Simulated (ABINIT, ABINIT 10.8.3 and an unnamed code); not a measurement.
## NbInO4 (P2/c): one GW calculation in two programs

Aim: repeat a many-body step on NbInO4 (P2/c) in a second program.

Main program and level: ABINIT 10.8.3 and the unnamed code; LDA and many-body steps on it, plane waves.

**1. The starting structure**

The structure is monoclinic, space group P2/c (No. 13). Conventional cell: a = 4.835 Å, b = 5.771 Å, c = 5.144 Å, α = 90.00°, β = 91.13°, γ = 90.00°. Nearest to Nb lie 6 O at 1.88 to 2.15 Å. Nearest to In lie 6 O at 2.10 to 2.23 Å. O has 1 Nb at 1.88 Å and 2 In at 2.15 to 2.23 Å nearest. O has 2 Nb at 1.98 to 2.15 Å and 1 In at 2.10 Å nearest. Farther neighbours and most contacts between anions are not listed.

The cell and positions come from the Crystallography Open Database and are kept as given unless a step says otherwise.

**2. Empty states on the mesh, 2×2×2 mesh, 534 bands**

This step: ABINIT 10.8.3; DFT, LDA, plane waves, norm-conserving pseudopotentials.

The sums over transitions need many empty states on a uniform mesh; this step solves for them.

run.abi reads:

```
acell 3*1.0 Angstrom
rprim 
  4.835500000000 0.000000000000 -0.000000000000
  0.000000000000 5.770900000000 0.000000000000
  -0.101444525800 0.000000000000 5.142999611900
ntypat 3
znucl 41 49 8
natom 12
typat 1 1 2 2 3 3 3 3 3 3 3 3
xred 
  0.000000000000 0.177900000000 0.250000000000
  0.000000000000 0.822100000000 0.750000000000
  0.500000000000 0.682500000000 0.250000000000
  0.500000000000 0.317500000000 0.750000000000
  0.260000000000 0.618000000000 0.901000000000
  0.740000000000 0.618000000000 0.599000000000
  0.740000000000 0.382000000000 0.099000000000
  0.260000000000 0.382000000000 0.401000000000
  0.217000000000 0.898000000000 0.438000000000
  0.783000000000 0.898000000000 0.062000000000
  0.783000000000 0.102000000000 0.562000000000
  0.217000000000 0.102000000000 0.938000000000
pp_dirpath "pseudos"
pseudos "Nb.upf, In.upf, O.upf"
ecut 42
ngkpt 2 2 2
nshiftk 1
shiftk 0 0 0
kptopt 1
chksymbreak 0
iscf -2
irdden 1
istwfk *1
nband 534
nbdbuf 48
tolwfr 1e-09
nstep 60
prtvol 0
indata_prefix "in"
outdata_prefix "out"
tmpdata_prefix "tmp"
```

Launch:

```console
> OMP_NUM_THREADS=2 mpirun -n 8 abinit run.abi > log
```

Numbers of over 12 decimals in the logs are rounded to 6 here.

Log:

```text
.Version 10.8.3 of ABINIT. v10.8.2 released Aug 2026.

 Symmetries : space group P2/c (# 13); Bravais mP (primitive monocl.)
[... echo of the input left out ...]
== DATASET  1 ==================================================================
-   mpi_nproc: 8, omp_nthreads: 2 (-1 if OMP is not activated)

--- !DatasetInfo
iteration_state: {dtset: 1, }
dimensions: {natom: 12, nkpt: 8, mband: 534, nsppol: 1, nspinor: 1, nspden: 1, mpw: 12604, }
cutoff_energies: {ecut:  42.0, pawecutdg:  -1.0, }
[...]
4.44408    4.44913    4.45628    4.45825    4.45918    4.46639    4.47062    4.47974
   4.48816    4.49302    4.49607    4.49681    4.49976    4.51244    4.51613    4.52882
   4.54133    4.55092    4.56075    4.56605    4.57551    4.58118
 prteigrs : prtvol=0 or 1, do not print more k-points.

== END DATASET(S) ==============================================================
================================================================================

 -outvars: echo values of variables after computation  --------
            nband         534
             nkpt           8
          spgroup          13
 [... the other variables as echoed above ...]

 Calculation completed.
```

The job ended after 6 min (8 MPI ranks of Arm Neoverse V2, shared host; peak memory 1.7 GiB).

This step gave:

```
gap                                                           : 3.324 eV
k of the valence top                                          : 0.5, 0, 0
k of the conduction bottom                                    : 0, 0.5, 0
least direct gap                                              : 3.370 eV
k points computed                                             : 8
lowest point of the top converged band, above the valence top : 110.6219 eV
```

On this mesh the gap is 3.324 eV.

The density comes from a self-consistent run that is not shown.

**3. Screening, 2×2×2 mesh, 232 bands, screening to 141.5 eV**

The RPA dielectric matrix is built and inverted for each q.

This step: RPA screening on LDA, plane waves, norm-conserving pseudopotentials.

run.abi: that of step 2 with these lines changed.

```diff
@@ -30,10 +30,11 @@
 chksymbreak 0
-iscf -2
-irdden 1
 istwfk *1
-nband 534
-nbdbuf 48
-tolwfr 1e-09
-nstep 60
-prtvol 0
+occopt 1
+irdwfk 1
+optdriver 3
+nband 232
+ecuteps 5.2
+inclvkb 2
+awtr 1
+symchi 1
 indata_prefix "in"
```

Launch:

```console
> OMP_NUM_THREADS=1 mpirun -n 16 abinit run.abi > log
```

Log:

```text
.Version 10.8.3 of ABINIT. v10.8.2 released Aug 2026.

 Symmetries : space group P2/c (# 13); Bravais mP (primitive monocl.)
[... echo of the input left out ...]
== DATASET  1 ==================================================================
-   mpi_nproc: 16, omp_nthreads: 1 (-1 if OMP is not activated)

--- !DatasetInfo
iteration_state: {dtset: 1, }
dimensions: {natom: 12, nkpt: 8, mband: 232, nsppol: 1, nspinor: 1, nspden: 1, mpw: 12604, }
cutoff_energies: {ecut:  42.0, pawecutdg:  -1.0, }
electrons: {nelect:   1.16000000E+02, charge:   0.00000000E+00, occopt:   1.00000000E+00, tsmear:   1.00000000E-02, }

 SCREENING: Calculation of the susceptibility and dielectric matrices

 Based on a program developped by R.W. Godby, V. Olevano, G. Onida, and L. Reining.
 Incorporated in ABINIT by V. Olevano, G.-M. Rignanese, and M. Torrent.
.Using double precision arithmetic ; gwpc =  8

[... cell and pseudopotentials left out ...]
--------------------------------------------------------------------------------

 ==== K-mesh for the wavefunctions ====
 Number of points in the irreducible wedge :     8
[... list of points left out ...]
 Together with  4 symmetry operations and time-reversal symmetry
 yields     8 points in the full Brillouin Zone.

 ==== Q-mesh for the screening function ====
 Number of points in the irreducible wedge :     8
[... list of points left out ...]
 Together with  4 symmetry operations and time-reversal symmetry
 yields     8 points in the full Brillouin Zone.

 setmesh: FFT mesh size selected  =    36x   45x   40
          total number of points  =        64800

 vcoul_init : cutoff-mode = AUXILIARY_FUNCTION
 q-points for optical limit:   1
     1)      0.000010    0.000020    0.000030

- screening: taking advantage of time-reversal symmetry
- Maximum band index for partially occupied states nbvw = 58
- Remaining bands to be divided among processors   nbcw = 174
- Number of bands treated by each node ~10

 Number of electrons calculated from density =  116.0000; Expected =  116.0000
 average of density, n =  0.119773
 r_s =    1.2585
 omega_plasma =   33.3838 [eV]

 calculating chi0 at frequencies [eV] :
  1    0.000000E+00    0.000000E+00
  2    0.000000E+00    3.338379E+01

--------------------------------------------------------------------------------
  q-point number  1        q = ( 0.000000, 0.000000, 0.000000) [r.l.u.]
--------------------------------------------------------------------------------
[... chi0 elements left out ...]
 For q-point:  0.000010 0.000020 0.000030
  dielectric constant =   5.4042
  dielectric constant without local fields =   5.8554

  Average fulfillment of the sum rule on Im[epsilon] for q-point    1 :     54.05  [%]
[... wings left out ...]
  q-point number  2        q = ( 0.500000, 0.000000, 0.000000) [r.l.u.]
--------------------------------------------------------------------------------
[... chi0 elements left out ...]
  Average fulfillment of the sum rule on Im[epsilon] for q-point    2 :     58.87  [%]

 [... 6 further q-points ...]
```

Wall time 2.9 min (16 MPI ranks); peak memory 14 GiB.

This step gave:

```
ε∞ with local fields, on this mesh, along the program's q direction : 5.404
the same without local fields                                       : 5.855
plasma frequency                                                    : 33.38 eV
plane waves in the screening matrix                                 : 539
```

Local fields lower ε∞ by 8 %. On a Γ-centred mesh this coarse the value itself is usually too large, while a short band sum pulls it down.

**4. ABINIT, norm-conserving, Godby-Needs plasmon pole**

The self-energy is evaluated for the states that the input lists, and the levels follow from it, in one-shot runs by the linearised quasiparticle equation.

This step: G0W0 on LDA, plane waves, norm-conserving pseudopotentials.

run.abi: that of step 3 with these lines changed.

```diff
@@ -33,8 +33,19 @@
 irdwfk 1
-optdriver 3
+optdriver 4
 nband 232
+gwcalctyp 0
+ecutsigx 42
+symsigma 1
+nkptgw 3
+kptgw 
+  0.5000000000 0.0000000000 0.0000000000
+  0.0000000000 0.5000000000 0.0000000000
+  0.0000000000 0.0000000000 0.0000000000
+bdgw 
+  57 61
+  57 60
+  57 60
 ecuteps 5.2
-inclvkb 2
-awtr 1
-symchi 1
+irdscr 1
+ppmodel 1
 indata_prefix "in"
```

Log:

```text
.Version 10.8.3 of ABINIT. v10.8.2 released Aug 2026.

 Symmetries : space group P2/c (# 13); Bravais mP (primitive monocl.)
[... echo of the input left out ...]
== DATASET  1 ==================================================================
-   mpi_nproc: 16, omp_nthreads: 1 (-1 if OMP is not activated)

--- !DatasetInfo
iteration_state: {dtset: 1, }
dimensions: {natom: 12, nkpt: 8, mband: 232, nsppol: 1, nspinor: 1, nspden: 1, mpw: 12604, }
cutoff_energies: {ecut:  42.0, pawecutdg:  -1.0, }
electrons: {nelect:   1.16000000E+02, charge:   0.00000000E+00, occopt:   1.00000000E+00, tsmear:   1.00000000E-02, }

 SIGMA: Calculation of the GW corrections

 Based on a program developped by R.W. Godby, V. Olevano, G. Onida, and L. Reining.
 Incorporated in ABINIT by V. Olevano, G.-M. Rignanese, and M. Torrent.
.Using double precision arithmetic ; gwpc =  8

[... cell and pseudopotentials left out ...]
--------------------------------------------------------------------------------

 ==== K-mesh for the wavefunctions ====
 Number of points in the irreducible wedge :     8
[... list of points left out ...]
 Together with  4 symmetry operations and time-reversal symmetry
 yields     8 points in the full Brillouin Zone.

 ==== Q-mesh for screening function ====
 Number of points in the irreducible wedge :     8
[... list of points left out ...]
 Together with  4 symmetry operations and time-reversal symmetry
 yields     8 points in the full Brillouin Zone.

 vcoul_init : cutoff-mode = AUXILIARY_FUNCTION
 q-points for optical limit:   1
     1)      0.000010    0.000020    0.000030
 setmesh: FFT mesh size selected  =    54x   64x   60
          total number of points  =       207360

 Number of electrons calculated from density =  116.0000; Expected =  116.0000
 average of density, n =  0.119773
 r_s =    1.2585
 omega_plasma =   33.3838 [eV]

 === KS Band Gaps ===
  >>>> For spin  1
   Minimum direct gap =   3.3699 [eV], located at k-point      :   0.0000  0.5000  0.0000
   Fundamental gap    =   3.3236 [eV], Top of valence bands at :   0.5000  0.0000  0.0000
                                       Bottom of conduction at :   0.0000  0.5000  0.0000
 SIGMA fundamental parameters:
 PLASMON POLE MODEL  1
 number of plane-waves for SigmaX                12583
 number of plane-waves for SigmaC and W            539
 number of plane-waves for wavefunctions         12583
 number of bands                                   232
 number of independent spin polarizations            1
 number of spinorial components                      1
 number of k-points in IBZ                           8
 number of q-points in IBZ                           8
 number of symmetry operations                       4
 number of k-points in BZ                            8
 number of q-points in BZ                            8
 number of frequencies for dSigma/dE                 9
 frequency step for dSigma/dE [eV]                0.25
 number of omega for Sigma on real axis              0
 max omega for Sigma on real axis  [eV]           0.00
 zcut for avoiding poles [eV]                     0.10

 EPSILON^-1 parameters (SCR file):
 dimension of the eps^-1 matrix on file            539
 dimension of the eps^-1 matrix used               539
 number of plane-waves for wavefunctions         12583
 number of bands                                   232
 number of q-points in IBZ                           8
 number of frequencies                               2
 number of real frequencies                          1
 number of imag frequencies                          1

 matrix elements of self-energy operator (all in [eV])

 Perturbative Calculation

--- !SelfEnergy_ee
iteration_state: {dtset: 1, }
kpoint     : [   0.500,    0.000,    0.000, ]
spin       : 1
KS_gap     :    3.918
QP_gap     :    5.682
Delta_QP_KS:    1.764
data: !SigmaeeData |
     Band     E0 <VxcDFT>   SigX SigC(E0)      Z dSigC/dE  Sig(E)    E-E0       E
       57   5.149 -19.492 -24.602   5.009   0.778  -0.285 -19.570  -0.079   5.070
       58   5.394 -19.746 -24.905   5.068   0.780  -0.282 -19.817  -0.071   5.323
       59   9.313 -17.626 -11.314  -4.234   0.814  -0.228 -15.934   1.693  11.005
       60   9.360 -17.686 -11.419  -4.010   0.815  -0.227 -15.846   1.840  11.200
       61   9.360 -17.274 -11.419  -4.010   0.815  -0.227 -15.770   1.505  10.865

--- !SelfEnergy_ee
iteration_state: {dtset: 1, }
kpoint     : [   0.000,    0.500,    0.000, ]
spin       : 1
KS_gap     :    3.370
QP_gap     :    5.020
Delta_QP_KS:    1.650
data: !SigmaeeData |
     Band     E0 <VxcDFT>   SigX SigC(E0)      Z dSigC/dE  Sig(E)    E-E0       E
       57   5.053 -19.382 -24.375   4.885   0.780  -0.282 -19.467  -0.085   4.968
[...]
--- !SelfEnergy_ee
iteration_state: {dtset: 1, }
kpoint     : [   0.000,    0.000,    0.000, ]
spin       : 1
KS_gap     :    3.624
QP_gap     :    5.296
Delta_QP_KS:    1.672
data: !SigmaeeData |
     Band     E0 <VxcDFT>   SigX SigC(E0)      Z dSigC/dE  Sig(E)    E-E0       E
[...]
58   5.278 -19.664 -24.772   5.020   0.780  -0.283 -19.733  -0.069   5.209
       59   8.902 -17.011 -11.396  -3.662   0.821  -0.218 -15.408   1.604  10.505
       60   9.339 -17.140 -11.734  -3.513   0.820  -0.219 -15.587   1.552  10.891

== END DATASET(S) ==============================================================
================================================================================

 -outvars: echo values of variables after computation  --------
           etotal      0.0000000000E+00
            nband         232
             nkpt           8
          spgroup          13
 [... the other variables as echoed above ...]

 Calculation completed.
```

The job ended after 25 s (16 MPI ranks; peak memory 6.2 GiB).

This step gave:

```yaml
g0w0_gap_on_the_points_computed: 5.02 eV
starting_gap_on_the_mesh: 3.324 eV
k_of_the_valence_top: 0, 0.5, 0
k_of_the_conduction_bottom: 0, 0.5, 0
z_at_the_valence_top: 0.784
z_at_the_conduction_bottom: 0.824
least_direct_g0w0_gap_on_the_computed_points: 5.02 eV
```

The gap on the mesh goes from 3.32 eV to 5.02 eV, a correction of +1.70 eV.

**5. Screening, 2×2×2 mesh, 232 bands, screening to 141.5 eV**

This step: RPA screening on LDA, plane waves, norm-conserving pseudopotentials.

run.abi: that of step 4 with these lines changed.

```diff
@@ -33,19 +33,14 @@
 irdwfk 1
-optdriver 4
+optdriver 3
 nband 232
-gwcalctyp 0
-ecutsigx 42
-symsigma 1
-nkptgw 3
-kptgw 
-  0.5000000000 0.0000000000 0.0000000000
-  0.0000000000 0.5000000000 0.0000000000
-  0.0000000000 0.0000000000 0.0000000000
-bdgw 
-  57 61
-  57 60
-  57 60
 ecuteps 5.2
-irdscr 1
-ppmodel 1
+inclvkb 2
+awtr 1
+symchi 1
+gwcalctyp 2
+nfreqre 16
+freqremax 40 eV
+nfreqim 8
+spmeth 1
+nomegasf 120
 indata_prefix "in"
```

Log:

```text
.Version 10.8.3 of ABINIT. v10.8.2 released Aug 2026.

 Symmetries : space group P2/c (# 13); Bravais mP (primitive monocl.)
[... echo of the input left out ...]
== DATASET  1 ==================================================================
-   mpi_nproc: 16, omp_nthreads: 1 (-1 if OMP is not activated)

--- !DatasetInfo
iteration_state: {dtset: 1, }
dimensions: {natom: 12, nkpt: 8, mband: 232, nsppol: 1, nspinor: 1, nspden: 1, mpw: 12604, }
cutoff_energies: {ecut:  42.0, pawecutdg:  -1.0, }
electrons: {nelect:   1.16000000E+02, charge:   0.00000000E+00, occopt:   1.00000000E+00, tsmear:   1.00000000E-02, }

 SCREENING: Calculation of the susceptibility and dielectric matrices

 Based on a program developped by R.W. Godby, V. Olevano, G. Onida, and L. Reining.
 Incorporated in ABINIT by V. Olevano, G.-M. Rignanese, and M. Torrent.
.Using double precision arithmetic ; gwpc =  8

[... cell and pseudopotentials left out ...]
--------------------------------------------------------------------------------

 ==== K-mesh for the wavefunctions ====
 Number of points in the irreducible wedge :     8
[... list of points left out ...]
 Together with  4 symmetry operations and time-reversal symmetry
 yields     8 points in the full Brillouin Zone.

 ==== Q-mesh for the screening function ====
 Number of points in the irreducible wedge :     8
[... list of points left out ...]
 Together with  4 symmetry operations and time-reversal symmetry
 yields     8 points in the full Brillouin Zone.

 setmesh: FFT mesh size selected  =    36x   45x   40
          total number of points  =        64800

 vcoul_init : cutoff-mode = AUXILIARY_FUNCTION
 q-points for optical limit:   1
     1)      0.000010    0.000020    0.000030

- screening: taking advantage of time-reversal symmetry
- Maximum band index for partially occupied states nbvw = 58
- Remaining bands to be divided among processors   nbcw = 174
- Number of bands treated by each node ~10

 Number of electrons calculated from density =  116.0000; Expected =  116.0000
 average of density, n =  0.119773
 r_s =    1.2585
 omega_plasma =   33.3838 [eV]

 calculating chi0 at frequencies [eV] :
  1    0.000000E+00    0.000000E+00
  2    2.666667E+00    0.000000E+00
  3    5.333333E+00    0.000000E+00
[...]
23    0.000000E+00    8.502269E+01
 24    0.000000E+00    1.197129E+02

--------------------------------------------------------------------------------
  q-point number  1        q = ( 0.000000, 0.000000, 0.000000) [r.l.u.]
--------------------------------------------------------------------------------
[... chi0 elements left out ...]
  [... further frequencies ...]

 No. of calculated frequencies >  15, stop printing
 For q-point:  0.000010 0.000020 0.000030
  dielectric constant =   5.4851
  dielectric constant without local fields =   5.9488

  Average fulfillment of the sum rule on Im[epsilon] for q-point    1 :     54.05  [%]
[... wings left out ...]
  q-point number  2        q = ( 0.500000, 0.000000, 0.000000) [r.l.u.]
--------------------------------------------------------------------------------
[... chi0 elements left out ...]
  [... further frequencies ...]

 No. of calculated frequencies >  15, stop printing
  Average fulfillment of the sum rule on Im[epsilon] for q-point    2 :     58.87  [%]

 [... 6 further q-points ...]
```

It took 3.7 min on 16 MPI ranks; peak memory 21 GiB; 59 min of CPU time.

This step gave:

| Property | Result |
| --- | --- |
| ε∞ with local fields, on this mesh, along the program's q direction | 5.485 |
| the same without local fields | 5.949 |
| plasma frequency | 33.38 eV |
| plane waves in the screening matrix | 539 |

(Part 1 of 3 ends here.)

[Paths, hosts, dates, memory and timing lines, banners, echoed tables and standing remarks are left out of the program output.]

[Logs are printed without paths, hosts, clocks, repeated set-up lines and the standing remarks that a program may print on its own settings, such as how far it seeks lower states.]

[Runs of the session that timed out or met a known fault of the program may be left out.]

[Hosts, paths, dates, database ids (printed as entryN), source tags and the programs' standing remarks are cut or masked in the printed files.]

[G0W0 gaps are taken among the corrected bands and points alone; a level outside them can change the order at an edge.]

[Where the unnamed code stands beside ABINIT at settings called matched, ABINIT's density can come from a denser mesh and the files from another edition; pairs whose starting gaps differed by over 0.03 eV were left out, so agreement reads better than it is.]
